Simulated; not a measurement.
# Charge state +1 of V_Li in LiF (Fm-3m), part 2 of 2

Aim: the structure, spin and electronic states of V_Li in LiF (Fm-3m) with charge +1. The model is a cell of 64 host atoms with 1 Li taken out.

Plane-wave PAW DFT, PBEsol; relaxation and single points of a defect supercell at fixed charge in a uniform background.

So far: Starting point; Relaxation, PBEsol.

**3. Levels and charges at this geometry**

Level of this step: plane-wave PAW DFT, PBEsol; single point of a charged defect supercell on the structure relaxed with PBEsol; PAW set soft_1.

Defect states can disperse in a cell of this size, so the energy is taken again at a 2×2×2 shifted mesh, on the relaxed structure. This run also reports how far each state near the gap is spread, and the spin density at the nuclei.

The sampling is now a 2×2×2 shifted mesh.

qp1_M2.point/input.yaml reads:

```yaml
crystal:
  checkpoint: "../qp1_M2.relax.run"
  host: checkpoint
total_charge: 1
basis:
  ecutwfc: 420
  xc_grid: 2
hamiltonian:
  xc: pbesol
  pseudopotentials: { kind: paw, paw: { folder: soft_1 }, xc_functional: pbe }
kpoints:
  mp_grid: { grid: [2, 2, 2], shift: [0.5, 0.5, 0.5] }
magnetization:
  spin_polarized: true
  initial_magnetization: 2
  spin_locking: { lock_magnetization: hard }
scf:
  occupations: { method: fermi_dirac, width: 0.01 }
  max_iter: 60
output:
  forces: true
  eigenvalues: true
  charged_corrections:
    epsilon: 2.09
    static_epsilon: 9.46
    defect_position: [0.5, 0.5, 0.5]
  eigenstates: { localisation: true }
  populations: true
  efg: {}
checkpoint:
  read: "../qp1_M2.relax.run"
  write: "../qp1_M2.point.run"
  compress: false
  write_wavefunctions: false
  write_every: 100000
```

The run is started by

```sh
$ dft run input.yaml --threads 4 --pin off --max-ram 7536MiB --backend cpu --events-out ev --progress --plain --runs-dir out
```

Numbers of over 12 decimals in the logs are rounded to 6 here.

The log of the run:

```text
[...]
crystal.checkpoint: the structure is that of <dir>, a `relax` run, at its step 7: its result, under pbesol at a charge of 1 e; 63 atoms read, 0 with a starting moment; crystal.structure_sha256 for this input is
[...]
Crystal: 63 atoms, lattice volume = 514.534 Å³
Basis set: ecut = 420 eV, 10059 PW (Γ), exchange–correlation on 108×108×108 points (8 copies of the dense FFT grid, shifted against one another)
Bands: 222, of which v1, the nominal top of the filled ones, is band 158 counted from 1 (157 counted from 0)
Symmetry: 1 space group operations
[...]
k-points: 4 of 8 (time reversal used)
[...]
Starting moments: Σ|m| = 2 μB on 63 of 63 sites; this step starts from the density that it was given
[...]
SCF iter   1: F=—  HF=-32000.957725 eV  |F-HF|=—  |Δ(HF+E_count)|=         —  Δρ=6.42e-3 (↑5.36e-5 ↓6.42e-3)  dr2=1.38e-1  dr2_m=4.91e-2  M=2.000 μB ∫|m|=2.124 μB  β_m=0.30  ethr=4.43e-5  ⟨swp⟩=7.0  Hψ=10801  notcnv=0
[...]
spin=Collinear: Kerker preconditioning applied to the charge; magnetization (m = ρ↑ − ρ↓) channel mixes plain (no charge-response kernel on spin).
SCF iter   2: F=—  HF=-32000.954155 eV  |F-HF|=—  |Δ(HF+E_count)|=   3.57e-3  Δρ=3.87e-3 (↑6.27e-4 ↓3.87e-3)  dr2=3.21e-2  dr2_m=1.67e-2  M=2.000 μB ∫|m|=2.119 μB  β_m=0.32  ethr=4.36e-5  ⟨swp⟩=2.0  Hψ=2251  notcnv=0
[...]
SCF iter  21: F=-32000.952486 eV  HF=-32000.952486 eV  |F-HF|=4.25e-9  |Δ(HF+E_count)|=   1.38e-9  Δρ=8.16e-7 (↑3.86e-7 ↓8.16e-7)  dr2=4.33e-9  dr2_m=5.95e-10  M=2.000 μB ∫|m|=2.117 μB  ethr=1.32e-11  ⟨swp⟩=2.0  Hψ=2808  notcnv=0
SCF 1 converged in 21 iterations: F = -32000.952486 eV  dr2 = 4.33e-9
[...]
SCF converged after 21 iterations
Stability checked in part: among states of this total moment the steps that led to this state did not find it unstable. No probe was made; neither looks for a lower state of another moment (fixed_total_moment; see scf.lower_state_search)
Magnetization: 2.0000 μB (159.0000 up, 157.0000 down)
Absolute magnetization: 2.1172 μB (∫|ρ↑−ρ↓|, with the PAW one-centre terms)
[...]
Per-site moments (μB) at R_I (Å): [(-0.000143976, 0.825874), (-0.000324593, 0.823981), (-0.000325568, 0.824006), [... 60 left out ...]
Free energy (F): -32000.952486 eV
[...]
Internal energy: -32000.929937 eV  (E = F + TS)
E sigma→0 (E₀):  -32000.941212 eV
Entropy (-TS):   -0.022549 eV (-0.358 meV/atom)
Fermi energy:    0.758533 (↑ 5.513915, ↓ 0.758532) eV
[...]
--- Forces (eV/Å), atoms counted from 1 ---
  atom   1  Li     0.00014429     0.00045500    -0.00005441
  atom   2  Li     0.00916202    -0.01216287    -0.01469900
  [... 24 atoms left out ...]
  atom  27  Li    -0.01783098    -0.00136221     0.01453373
  atom  28  Li    -0.01423187     0.01719969     0.00038223
  [... 2 atoms left out ...]
  atom  31  F      0.00433666    -0.01325941    -0.01225665
  [... 14 atoms left out ...]
  atom  46  F     -0.01266330     0.00473956    -0.01070215
  [... 3 atoms left out ...]
  atom  50  Li     0.00229408     0.01718411    -0.01380159
  atom  51  Li     0.01709484     0.00163995    -0.01607644
  [... 1 atom left out ...]
  atom  53  F     -0.01456965    -0.01298560     0.00563671
  [... 6 atoms left out ...]
  atom  60  F      0.01121504     0.01251990    -0.00687779
  atom  61  F      0.01379905    -0.00275427     0.01116979
  atom  62  F     -0.00525122     0.01191313     0.01269976
  [... 1 atom left out ...]
  max |Σ_I F_I| component: 6.96e-5 eV/Å
--- PAW observables at the nuclei: V_zz in 10²¹ V/m², potentials from the cell's mean, atoms counted from 1 ---
  [... 52 lines on atoms farther from the defect left out ...]
  atom  27  Li V_zz =    +0.015061   η = 0.0428   by run symmetry: allowed
            electrostatic potential = -166.503924 V   contact ρ = 92.992773 e/Å³   contact ρ_s (e/Å³): all electrons -0.007282, valence -0.007174
  atom  28  Li V_zz =    +0.015623   η = 0.0296   by run symmetry: allowed
[...]
atom  31  F  V_zz =    +1.255902   η = 0.0247   by run symmetry: allowed
[...]
atom  46  F  V_zz =    +1.230555   η = 0.0147   by run symmetry: allowed
[...]
atom  50  Li V_zz =    +0.015156   η = 0.0362   by run symmetry: allowed
[...]
atom  51  Li V_zz =    +0.015515   η = 0.0406   by run symmetry: allowed
[...]
atom  53  F  V_zz =    +1.240056   η = 0.0147   by run symmetry: allowed
[...]
atom  60  F  V_zz =    +1.211092   η = 0.0156   by run symmetry: allowed
[...]
atom  61  F  V_zz =    +1.283752   η = 0.0161   by run symmetry: allowed
[...]
atom  62  F  V_zz =    +1.229256   η = 0.0029   by run symmetry: allowed
[...]
--- Charged-cell corrections in eV (Makov–Payne, q = +1.000 e, ε = 2.090 of the electrons, 9.460 with the ions) ---
[...]
E_corr1          = +1.219764  (monopole, q²α_M/2εL)
  F Makov-Payne    = n/a  (the rows are of the electrons' constant alone; dft place-levels tells what screens the charge)
[...]
--- Band table (eV; the first three rows and the last of 8) ---
[...]
[... further k-points left out ...]
--- Löwdin populations: 63 sites ---
  site symbol       q [e]    m [muB]
     0     Li      2.2179    -0.0009
     1     Li      2.2176    -0.0011
  [... 24 atoms left out ...]
    26     Li      2.2152    -0.0017
    27     Li      2.2152    -0.0017
  [... 2 atoms left out ...]
    30      F      7.6455     0.1109
  [... 14 atoms left out ...]
    45      F      7.6459     0.1104
  [... 3 atoms left out ...]
    49     Li      2.2152    -0.0017
    50     Li      2.2152    -0.0017
  [... 1 atom left out ...]
    52      F      7.6460     0.1102
  [... 6 atoms left out ...]
    59      F      7.6465     0.1096
    60      F      7.6450     0.1115
    61      F      7.6460     0.1102
  [... 1 atom left out ...]
  spilling = 0.005483 (of n_electrons = 316.000000)
```

Elapsed: 1.8 min, on 4 threads of Arm Neoverse V1, shared host; peak memory 2.5 GiB.

Under PBEsol at a 2×2×2 shifted mesh the largest force component on this structure is 0.02 eV/Å.

From eigenstates.tsv, first k-point; energies on the run's zero. The participation number counts the atoms that a state is spread over, of 63; bands count from 0.

| spin | band | energy (eV) | occupation | participation | largest share on | share |
| --- | --- | --- | --- | --- | --- | --- |
| down | 151 | 0.561 | 1.00 | 21.7 | F46 | 0.07 |
| down | 152 | 0.605 | 1.00 | 30.0 | F6 | 0.06 |
| down | 153 | 0.605 | 1.00 | 30.0 | F5 | 0.06 |
| down | 154 | 0.668 | 1.00 | 29.4 | F14 | 0.04 |
| down | 155 | 0.748 | 0.75 | 17.6 | F46 | 0.11 |
| down | 156 | 0.748 | 0.73 | 17.6 | F60 | 0.12 |
| down | 157 | 0.770 | 0.24 | 29.3 | F53 | 0.06 |
| down | 158 | 0.770 | 0.23 | 28.8 | F61 | 0.06 |
| down | 159 | 10.392 | 0.00 | 62.9 | Li1 | 0.02 |
| down | 160 | 11.398 | 0.00 | 50.2 | F8 | 0.03 |
| down | 161 | 11.434 | 0.00 | 52.7 | F21 | 0.03 |
| up | 153 | 0.494 | 1.00 | 32.4 | F60 | 0.05 |
| up | 154 | 0.566 | 1.00 | 29.6 | F16 | 0.04 |
| up | 155 | 0.596 | 1.00 | 29.2 | F46 | 0.05 |
| up | 156 | 0.596 | 1.00 | 29.1 | F53 | 0.05 |
| up | 157 | 0.646 | 1.00 | 34.6 | F22 | 0.03 |
| up | 158 | 0.646 | 1.00 | 34.6 | F5 | 0.03 |
| up | 159 | 10.374 | 0.00 | 62.9 | Li1 | 0.02 |
| up | 160 | 11.372 | 0.00 | 49.8 | F8 | 0.03 |
| up | 161 | 11.412 | 0.00 | 52.3 | F21 | 0.03 |
| up | 162 | 11.412 | 0.00 | 52.3 | F14 | 0.03 |
| up | 163 | 11.602 | 0.00 | 57.1 | Li1 | 0.03 |

Löwdin populations of the atoms near the centre, and their excess over far atoms of the same element, which can also hold differences between inequivalent host sites (the log counts sites from 0):

| atom | distance from the centre (Å) | electrons | excess |
| --- | --- | --- | --- |
| F61 | 2.09 | 7.645 | -0.033 |
| F31 | 2.09 | 7.646 | -0.033 |
| F53 | 2.09 | 7.646 | -0.032 |
| F60 | 2.10 | 7.646 | -0.032 |
| F62 | 2.10 | 7.646 | -0.032 |
| F46 | 2.10 | 7.646 | -0.032 |
| Li28 | 2.75 | 2.215 | -0.002 |
| Li50 | 2.75 | 2.215 | -0.002 |

The largest moments in the atoms' spheres: F61 0.10, F31 0.10, F46 0.10, F62 0.10, F53 0.10, F60 0.10 μB.

Isotropic hyperfine couplings from the contact spin densities (Fermi contact term with core polarisation, no dipolar part), the largest:

| atom | isotope | distance from the centre (Å) | contact spin density (e/Å³) | A (MHz) |
| --- | --- | --- | --- | --- |
| F61 | 19F | 2.09 | 0.0185 | 5.8 |
| F31 | 19F | 2.09 | 0.0184 | 5.7 |
| F46 | 19F | 2.10 | 0.0183 | 5.7 |
| F53 | 19F | 2.09 | 0.0182 | 5.7 |
| F62 | 19F | 2.10 | 0.0182 | 5.7 |
| F60 | 19F | 2.10 | 0.0181 | 5.6 |
| F15 | 19F | 4.47 | 0.0107 | 3.3 |
| F29 | 19F | 4.48 | 0.0107 | 3.3 |
| F55 | 19F | 4.48 | 0.0107 | 3.3 |
| F45 | 19F | 4.48 | 0.0107 | 3.3 |

From the caveats of place-levels on the PBEsol run of this state at a 2×2×2 shifted mesh, each cut to its opening words:

- charge +1 (2 μB): it parts from the run at its places by a charge that spreads by about 3.1 Å along one vector (1.4 Å or more is wide), by its potential at epsilon 2.09, taken [...]
- charge +1 (2 μB): a band-filling correction moves a carrier to the host's band edge, which changes its energy by -0.154 eV

**4. Results**

| Item | Value |
| --- | --- |
| charge | +1 |
| total moment | 2.00 μB, locked in the input |
| energy gained in the first finished relaxation of this state as set up | 0.56 eV, from the randomly displaced start |
| largest displacement from the ideal sites | 0.09 Å |
| atoms nearest to the centre | F 2.09, F 2.09, F 2.09, F 2.10, F 2.10, F 2.10 Å |
| states at the filling edge | filled in part |
| largest moment in an atom's sphere | 0.10 μB on F61; 5 others come within a tenth of that |

In words: At charge +1 the cell relaxes by 0.56 eV from its start (a figure that depends in part on that start) in its first finished relaxation; after the last one (PBEsol) atoms stand up to 0.09 Å from the ideal sites. place-levels (PBEsol) holds charge +1 at 2 μB (lowest) and 0 μB (0.04 eV over the lowest), and puts (+1/0) at 0.00 eV (with band filling) above the valence top, with a gap of 9.06 eV. The energy fell by 0.557 eV from the randomly displaced start; against the sites as typed, F60 ends farthest off, by 0.09 Å, once the mean shift is taken out. Against a neutral run at the same places, place-levels reads the difference in charge as wide (3.14 Å where it is widest against the cell, wide from 1.39 Å); the carrier so read can be that of either run. Under PBEsol at a 2×2×2 shifted mesh, some levels at the filling edge are filled in part, under a smearing of 0.01 eV. Under PBEsol at a 2×2×2 shifted mesh, the place-levels run that reads this state adds a band-filling term of -0.15 eV, which it does where it finds carriers beyond a band edge of the host. Under PBEsol the spin or a carrier reads as spread out; as far as it is, those hyperfine couplings shrink as the cell grows and aren't those of a centre alone. Limits: the images are only 8.0 Å apart; PBEsol makes the gap too small and tends to spread out bound carriers.

[Logs are printed without paths, hosts, clocks, repeated set-up lines and the standing remarks that a program may print on its own settings, such as how far it seeks lower states.]

[Hosts, paths, dates, database ids (printed as entryN), source tags and the programs' standing remarks are cut or masked in the printed files.]

[A defect's name tells the site on which it was built; relaxed atoms can leave that site.]

[For some hosts the program warned that the k-mesh of the response run may be too coarse for force constants and the static dielectric constant; such warnings are not shown here.]
